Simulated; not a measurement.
Consider C (Diamond), space group Fd-3m.

The structure is cubic, space group Fd-3m (No. 227). Conventional cell: a = 3.567 Å, b = 3.567 Å, c = 3.567 Å, α = 90.00°, β = 90.00°, γ = 90.00°. Nearest to C lie 4 C at 1.54 Å.

```
C
1.0
     0.00000    1.78337    1.78337
     1.78337    0.00000    1.78337
     1.78337    1.78337    0.00000
C
2
Direct
  0.50000 0.50000 0.50000
  0.75000 0.75000 0.75000
```

Computed with an electronic-structure code: DFT LDA, scalar-relativistic, plane waves, norm-conserving pseudopotentials. Run with cutoff 1115.67 eV, 9×9×9 k-mesh, fixed occupations, 3×3×3 supercell. Impurities, carrier–carrier scattering and the bands' shift with temperature are left out. Semilocal functionals usually give gaps that are too small, and light masses that are too light along with them. Without spin–orbit coupling the valence top is threefold; the coupling would split off one band and change the heavy-hole masses.

Q: Give the electron mobility against temperature at this level of theory.

More phonons scatter more, so the phonon-limited mobility falls as the temperature rises. The electron mobility is 1533 cm²/Vs at 300 K (iterative); 1527 cm²/Vs at 300 K (MRTA); 1493 cm²/Vs at 300 K (SERTA).

Table of electron mobility by temperature; values in cm²/Vs:

```csv
temperature (K),iterative,MRTA,SERTA
150,5146,5126,4992
200,3220,3209,3127
250,2183,2175,2122
300,1533,1527,1493
400,806,802,789
500,461,459,453
600,287,286,283
```

Wall times in the study that this comes from, which may hold more runs than are used here (LDA, C, cutoff 1115.7 eV), all on 1 × NVIDIA GB200 with 16 threads of Arm Neoverse V2, shared host:

| run | atoms | k-mesh | supercell | dense mesh | runs | wall time |
| --- | --- | --- | --- | --- | --- | --- |
| SCF | 2 | 8×8×8 | – | – | 1 | 1.3 s |
| SCF | 2 | 12×12×12 | – | – | 1 | 1.7 s |
| SCF, dense-mesh levels and bands, from a saved state | 2 | 12×12×12 | – | 24×24×24 | 1 | 1.6 s |
| SCF and states at listed k-points, from a saved state | 2 | 12×12×12 | – | – | 3 | 1.4 to 2.1 s each |
| finite-displacement phonons and carrier mobility | 2 in the unit cell | 8×8×8 | 2×2×2 | – | 1 | 7.4 s |
| finite-displacement phonons and carrier mobility | 2 in the unit cell | 9×9×9 | 3×3×3 | – | 1 | 1.7 min |
| finite-displacement phonons and carrier mobility | 2 in the unit cell | 8×8×8 | 4×4×4 | – | 1 | 3.4 min |

[Launcher and loader lines and one remark on files are left out of these logs.]

[Logs are printed without paths, hosts, clocks, repeated set-up lines and the standing remarks that a program may print on its own settings, such as how far it seeks lower states.]

[Hosts, paths, dates, database ids (printed as entryN), source tags and the programs' standing remarks are cut or masked in the printed files.]
